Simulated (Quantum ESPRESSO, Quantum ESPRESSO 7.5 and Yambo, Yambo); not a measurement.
# Converging GW for FeS2 (Marcasite) in Yambo

Aim: raise bands and screening cutoff together for FeS2 (Marcasite) and follow gap.

Method: PBE and many-body steps on it, plane waves, in Quantum ESPRESSO 7.5 and Yambo 5.3.0.

The database entry behind the starting cell differs from later determinations by our own check (an axis about 0.6 % short against later determinations), so it need not match the best structure at ambient conditions.

## 1. The structure

Symmetry: Pnnm, No. 58, orthorhombic system. The conventional cell has a = 4.440 Å, b = 5.390 Å, c = 3.370 Å, α = 90.00°, β = 90.00°, γ = 90.00°. Nearest to Fe lie 6 S at 2.21 to 2.24 Å. S has 3 Fe at 2.21 to 2.24 Å and 1 S at 2.25 Å nearest. Farther neighbours and most contacts between anions are not listed.

The cell and positions come from the Crystallography Open Database and are kept as given unless a step says otherwise.

## 2. Empty states on the mesh, 4×2×4 mesh, 364 bands

This step: Quantum ESPRESSO 7.5; DFT, PBE, plane waves, norm-conserving pseudopotentials.

The sums over transitions need many empty states on a uniform mesh; this step solves for them.

Contents of pw.in:

```
&control
  calculation = 'nscf'
  prefix = 'x'
  outdir = 'o'
  pseudo_dir = 'pseudo'
/
&system
  ibrav = 0
  nat = 6
  ntyp = 2
  ecutwfc = 82.0
  nbnd = 364
  force_symmorphic = .true.
/
&electrons
  conv_thr = 1e-9
  electron_maxstep = 80
  diago_full_acc = .true.
  diago_thr_init = 5e-6
/
ATOMIC_SPECIES
  Fe 55.845 Fe.upf
  S 32.06 S.upf
CELL_PARAMETERS angstrom
  4.4400000000 0.0000000000 0.0000000000
  0.0000000000 5.3900000000 0.0000000000
  0.0000000000 0.0000000000 3.3700000000
ATOMIC_POSITIONS crystal
  Fe 0.0000000000 0.0000000000 0.0000000000
  Fe 0.5000000000 0.5000000000 0.5000000000
  S 0.2030000000 0.3750000000 0.0000000000
  S 0.2970000000 0.8750000000 0.5000000000
  S 0.7970000000 0.6250000000 0.0000000000
  S 0.7030000000 0.1250000000 0.5000000000
K_POINTS automatic
  4 2 4 0 0 0
```

Started as:

```bash
> OMP_NUM_THREADS=1 mpirun -n 4 pw.x -nk 4 -in pw.in > pw.out
```

The log of the run:

```text
Program PWSCF v.7.5 starts

     This program is part of the open-source Quantum ESPRESSO suite
     for quantum simulation of materials; please cite
         "P. Giannozzi et al., J. Phys.:Condens. Matter 21 395502 (2009);
         "P. Giannozzi et al., J. Phys.:Condens. Matter 29 465901 (2017);
         "P. Giannozzi et al., J. Chem. Phys. 152 154105 (2020);
     in publications or presentations arising from this work. More details at

     Atomic positions and unit cell read from directory:
     o/x.save/

     Message from routine setup:
[...]
41.4231  41.4231  42.2441  42.2441  42.8746  42.8746  44.1644  44.1644
     [... 34 further rows ...]
   145.2388 145.2388 145.8795 145.8795 145.9682 145.9682 146.7881 146.7881
   148.3220 148.3220 148.5680 148.5680

          k = 0.0000-0.4119 0.0000 (  6806 PWs)   bands (ev):

     [... further k-points ...]

     highest occupied, lowest unoccupied level (ev):    12.7389   13.5674

     XML data file, pseudopotentials, collected wavefunctions

=------------------------------------------------------------------------------=
   JOB DONE.
=------------------------------------------------------------------------------=
```

Wall time 2.5 min (4 MPI ranks of Intel Xeon 6975P-C (Granite Rapids), shared host); peak memory 1.1 GiB.

This step gave:

```yaml
gap: 0.8285 eV
k_of_the_valence_top: 0.25, 0, 0.25
k_of_the_conduction_bottom: 0, -0.5, -0.5
least_direct_gap: 1.171 eV
k_points_computed: 18
lowest_point_of_the_top_converged_band_above_the_valence_top: 133.3991 eV
```

On this mesh the gap is 0.829 eV.

The density comes from a self-consistent run that is not shown.

## 3. Conversion and set-up

This step: Yambo 5.3.0; conversion and set-up on PBE, plane waves, norm-conserving pseudopotentials.

The states are converted to the many-body program's format and the q mesh is built.

Started as:

```bash
> (cd o/x.save; p2y > p2y.log; mv SAVE ../..); yambo > setup.log
```

The log of the run:

```text
 Yambo, version 5.3.0

 [02] CORE Variables Setup
 =========================

  [02.01] Unit cells
  ==================

  Cell kind             :  Unknown
  Atoms in the cell     :  Fe  S
  number of Fe atoms    :  2
  number of S  atoms    :   4

  List of atomic masses
  Mass of Fe    :  55.84500
  Mass of S     :  32.06000

  List of atomic coordinates    : [cc]
  Fe1       :  0.000000  0.000000  0.000000  order 1
  Fe2       :  4.195192  5.092812  3.184189  order 2
  S1       :  1.703248  3.819609  0.000000  order 3
  S2       :  2.491944  8.912421  3.184189  order 4
[...]
K/Q-points units:
 rlu = crystal or reduced units; cc = cartesian coordinates; iku = interal k-units

 Q [ 1]         [rlu]:  0.000000  0.000000  0.000000
 Q [ 2]         [rlu]:  0.000000  0.000000  0.250000
 Q [ 3]         [rlu]:  0.000000  0.000000 -0.500000
[...]
Q [ 8]         [rlu]:  0.250000  0.000000  0.250000
 Q [ 9]         [rlu]:  0.250000  0.000000 -0.500000
 Q [10]         [rlu]:  0.250000 -0.500000  0.000000
     [... 6 further rows ...]
 Q [17]         [rlu]: -0.500000 -0.500000  0.250000
 Q [18]         [rlu]: -0.500000 -0.500000 -0.500000

  [03.01] X indexes
  =================

   [03.01.01] Sigma indexes
   ========================

 [06] Game Over & Game summary
```

## 4. 70 bands, 68 eV

G0W0 replaces the xc potential by the self-energy, built once from these orbitals. Only a window of levels is corrected, while the sums run over the empty bands that the input names.

This step: G0W0 on PBE, plane waves, norm-conserving pseudopotentials.

Contents of gw1.in:

```
HF_and_locXC
gw0
dyson
ppa
em1d
rim_cut
RandQpts= 1000000
RandGvec= 1 RL
EXXRLvcs= 82 Ry
VXCRLvcs= 328 Ry
Chimod= "HARTREE"
% BndsRnXp
 1 | 70 |
%
NGsBlkXp= 5 Ry
% LongDrXp
 1 | 1 | 1 |
%
% GbndRnge
 1 | 70 |
%
DysSolver= "n"
ExtendOut
PPAPntXp= 27.21138 eV
% QPkrange
 8 | 8 | 27 | 30 |
 6 | 6 | 27 | 30 |
 1 | 1 | 27 | 30 |
%
```

Started as:

```bash
> OMP_NUM_THREADS=1 mpirun -n 4 yambo -F gw1.in -J gw1 -C gw1 > gw1.log
```

The log of the run:

```text
 Yambo, version 5.3.0

 [02] CORE Variables Setup
 =========================

  [... cell, symmetries and grids as in the set-up ...]

  [02.05] Energies & Occupations
  ==============================

  [X] === General ===
  [X] Electronic Temperature                        :  0.000000  0.000000 [eV K]
  [X] Bosonic    Temperature                        :  0.000000  0.000000 [eV K]
  [X] Finite Temperature mode                       : no
  [X] El. density                                   :  0.69436E+24 [cm-3]
  [X] Fermi Level                                   :  12.73885 [eV]

  [X] === Gaps and Widths ===
  [X] Conduction Band Min                           :  0.828547 [eV]
  [X] Valence Band Max                              :  0.000000 [eV]
  [X] Filled Bands                                  :  28
  [X] Empty Bands                                   :    29   364
  [X] Direct Gap                                    :  1.171307 [eV]
  [X] Direct Gap localized at k                     :   6
  [X] Indirect Gap                                  :  0.828547 [eV]
  [X] Indirect Gap between kpts                     :   8   6
  [X] Last valence band width                       :  0.925234 [eV]
  [X] 1st conduction band width                     :  0.947486 [eV]

 [03] Transferred momenta grid and indexing
 ==========================================

 IBZ Q-points                                      :  18
 BZ  Q-points                                      :   32

 K/Q-points units:
 rlu = crystal or reduced units; cc = cartesian coordinates; iku = interal k-units

 Q [ 1]         [rlu]:  0.000000  0.000000  0.000000
 Q [ 2]         [rlu]:  0.000000  0.000000  0.250000
 Q [ 3]         [rlu]:  0.000000  0.000000 -0.500000
 Q [ 4]         [rlu]:  0.000000 -0.500000  0.000000
 Q [ 5]         [rlu]:  0.000000 -0.500000  0.250000
 Q [ 6]         [rlu]:  0.000000 -0.500000 -0.500000
 Q [ 7]         [rlu]:  0.250000  0.000000  0.000000
 Q [ 8]         [rlu]:  0.250000  0.000000  0.250000
 Q [ 9]         [rlu]:  0.250000  0.000000 -0.500000
 Q [10]         [rlu]:  0.250000 -0.500000  0.000000
     [... 6 further rows ...]
 Q [17]         [rlu]: -0.500000 -0.500000  0.250000
 Q [18]         [rlu]: -0.500000 -0.500000 -0.500000

 [04] Coloumb potential Random Integration (RIM)
 ===============================================

  [04.01] RIM initialization
  ==========================

  * Diagonal components only detected *

  8 x (sBL volume)        :  0.113941 [a.u.]
  sBZ random points       :  1000000
  Points outside the sBZ  :   7992674
  RL volume               :  0.455765 [a.u.]
  Integrated volume       :  0.456183 [a.u.]

  [04.02] RIM integrals
  =====================

  Gamma point sphere radius             :  0.087938 [a.u.]
  Points outside the sphere             :   799957
  [Int_sBZ(q=0) 1/q^2]*(Vol_sBZ)^(-1/3) =:  7.516099
                                 should be <:  7.795600

  Summary of Coulomb integrals for non-metallic bands |Q|[au] RIM/Bare

  Q [1] 0.100000E-4 0.964146 * Q [7] 0.187214 0.870156
  Q [2] 0.246656 1.041117 * Q [4] 0.308434 1.164716
  Q [8] 0.309658 1.012278 * Q [10] 0.360805 1.082167
  Q [13] 0.374428 0.969121 * Q [5] 0.394931 1.085846
  Q [11] 0.437058 1.051129 * Q [14] 0.448369 0.993112
  Q [16] 0.485106 1.017945 * Q [3] 0.493311 1.016749
  Q [9] 0.527641 1.011751 * Q [17] 0.544212 1.015843
  Q [6] 0.581797 1.024693 * Q [12] 0.611176 1.019169
  Q [15] 0.619316 1.004391 * Q [18] 0.691870 1.010305

 [05] Dipoles
 ============

  [05.01] Setup: observables and procedures
  =========================================

  [WARNING] [x,Vnl] slows the Dipoles computation. To neglect it rename the ns.kb_pp file

 [06] Dynamic Dielectric Matrix (PPA)
 ====================================

 [WR./gw1//ndb.pp]---------------------------------------------------------------
  Brillouin Zone Q/K grids (IBZ/BZ)                :   18   32   18   32
  RL vectors                                       :   8413 [WF]
  Coulomb cutoff potential                         : none
  Electronic Temperature                           :  0.000000 [K]
  Bosonic    Temperature                           :  0.000000 [K]
  PPA    diel. fun.  energies                      : Perdew, Burke & Ernzerhof(X)+Perdew, Burke & Ernzerhof(C)
  wavefunctions                                    : Perdew, Burke & Ernzerhof(X)+Perdew, Burke & Ernzerhof(C)
  Global Gauge                                     : length
  X matrix size                                    :  113
  X band range                                     :    1   70
  X e/h energy range                               : -1.000000 -1.000000 [eV]
  X Time ordering                                  : R
  X Hxc Kernel                                     : HARTREE
  X Drude frequency                                :  0.000000  0.000000
  X poles                                          :  100.0000 [o/o]
  RL vectors in the sum                            :   8413
  [r,Vnl] included                                 : yes
  Field direction                                  :  0.577350E-5  0.577350E-5  0.577350E-5
  BZ energy Double Grid                            : no
  BZ energy DbGd points                            : 0
  BZ Q point size factor                           : -1.000000
  X Optical Averaged directions                    : none

 [07] Local Exchange-Correlation + Non-Local Fock
 ================================================

 [VXC] Plane waves :   54623
 [EXS] Plane waves :   6815

 QP @ state[ 1 ] K range:  1  1
 QP @ state[ 1 ] b range:  27  30
 QP @ state[ 2 ] K range:   6   6
 QP @ state[ 2 ] b range:  27  30
 QP @ state[ 3 ] K range:   8   8
 QP @ state[ 3 ] b range:  27  30

 [xc] Functional : Perdew, Burke & Ernzerhof(X)+Perdew, Burke & Ernzerhof(C)
 [xc] LIBXC used to calculate xc functional
  PP Number of Atomic Species                      :  2
  NLCC RL compoments                               :   54623
  PP Number of Atomic Species                      :  2
  NLCC RL compoments                               :   54623

 [xc] E_xc :  -35.09860 [Ha]
      E_xc :  -70.19719 [Ry]

  Local XC kind (lXC) : Perdew, Burke & Ernzerhof(X)+Perdew, Burke & Ernzerhof(C)
  Non-Local XC kind (nlXC) : Hartree-Fock

  Corrections @ K [1] :  [eV]
 <27|nlXC|27> = -30.39595 -0.31591E-17 <27|lXC|27> = -26.40828  0.000000
 <28|nlXC|28> = -27.58984  0.11337E-16 <28|lXC|28> = -25.53873  0.000000
 <29|nlXC|29> = -9.678085 -0.17481E-17 <29|lXC|29> = -13.29749  0.000000
 <30|nlXC|30> = -22.27416 -0.23005E-17 <30|lXC|30> = -26.69402  0.000000

  Corrections @ K [6] :  [eV]
 <27|nlXC|27> = -32.52967  0.18609E-16 <27|lXC|27> = -27.10624  0.75527E-15
 <28|nlXC|28> = -32.52910 -0.14721E-16 <28|lXC|28> = -27.10644  0.000000
[...]
Corrections @ K [8] :  [eV]
[...]
<28|nlXC|28> = -29.65248  0.21706E-17 <28|lXC|28> = -25.34800  0.000000
 <29|nlXC|29> = -17.87487  0.18515E-17 <29|lXC|29> = -23.79391 -0.75527E-15
 <30|nlXC|30> = -18.64312 -0.33978E-17 <30|lXC|30> = -23.72930  0.000000

 [08] Dyson equation: Newton solver
 ==================================

  [08.01] G0W0 (W PPA)
  ====================

  [  GW  ] Bands range     :    1   70
  [GW/PPA] G damping       :  0.100000 [eV]

  QP @ state[ 1 ] K range:  1  1
  QP @ state[ 1 ] b range:  27  30
  QP @ state[ 2 ] K range:   6   6
  QP @ state[ 2 ] b range:  27  30
  QP @ state[ 3 ] K range:   8   8
  QP @ state[ 3 ] b range:  27  30

   Sc/G bands                                       :    1   70
   Sc/G damping                                     :  0.100000 ev
   Sc bands terminator                              : no
   Sx RL components                                 :   6815

   QP @ state[ 1 ] K range                          :  1  1
   QP @ state[ 1 ] b range                          :  27  30
   QP @ state[ 2 ] K range                          :   6   6
   QP @ state[ 2 ] b range                          :  27  30
   QP @ state[ 3 ] K range                          :   8   8
   QP @ state[ 3 ] b range                          :  27  30
   GF energies kind                                 : Perdew, Burke & Ernzerhof(X)+Perdew, Burke & Ernzerhof(C)
   GF WF`s kind                                     : Perdew, Burke & Ernzerhof(X)+Perdew, Burke & Ernzerhof(C)
   Xs energies kind                                 : Perdew, Burke & Ernzerhof(X)+Perdew, Burke & Ernzerhof(C)
   Xs WF`s kind                                     : Perdew, Burke & Ernzerhof(X)+Perdew, Burke & Ernzerhof(C)

 [11] Game Over & Game summary
```

This step gave:

```
G0W0 gap on the points computed              : 0.8398 eV
starting gap on the mesh                     : 0.8285 eV
k of the valence top                         : 0.25, 0, 0.25
k of the conduction bottom                   : 0, 0, 0
least direct G0W0 gap on the computed points : 1.214 eV
Z at the valence top                         : 0.7196
Z at the conduction bottom                   : 0.7923
```

The gap on the mesh goes from 0.83 eV to 0.84 eV, a correction of +0.01 eV.

(Continued in part 2 of 2.)

[Paths, hosts, dates, memory and timing lines, banners, echoed tables and standing remarks are left out of the program output.]

[Logs are printed without paths, hosts, clocks, repeated set-up lines and the standing remarks that a program may print on its own settings, such as how far it seeks lower states.]

[Runs of the session that timed out or met a known fault of the program may be left out.]

[Hosts, paths, dates, database ids (printed as entryN), source tags and the programs' standing remarks are cut or masked in the printed files.]
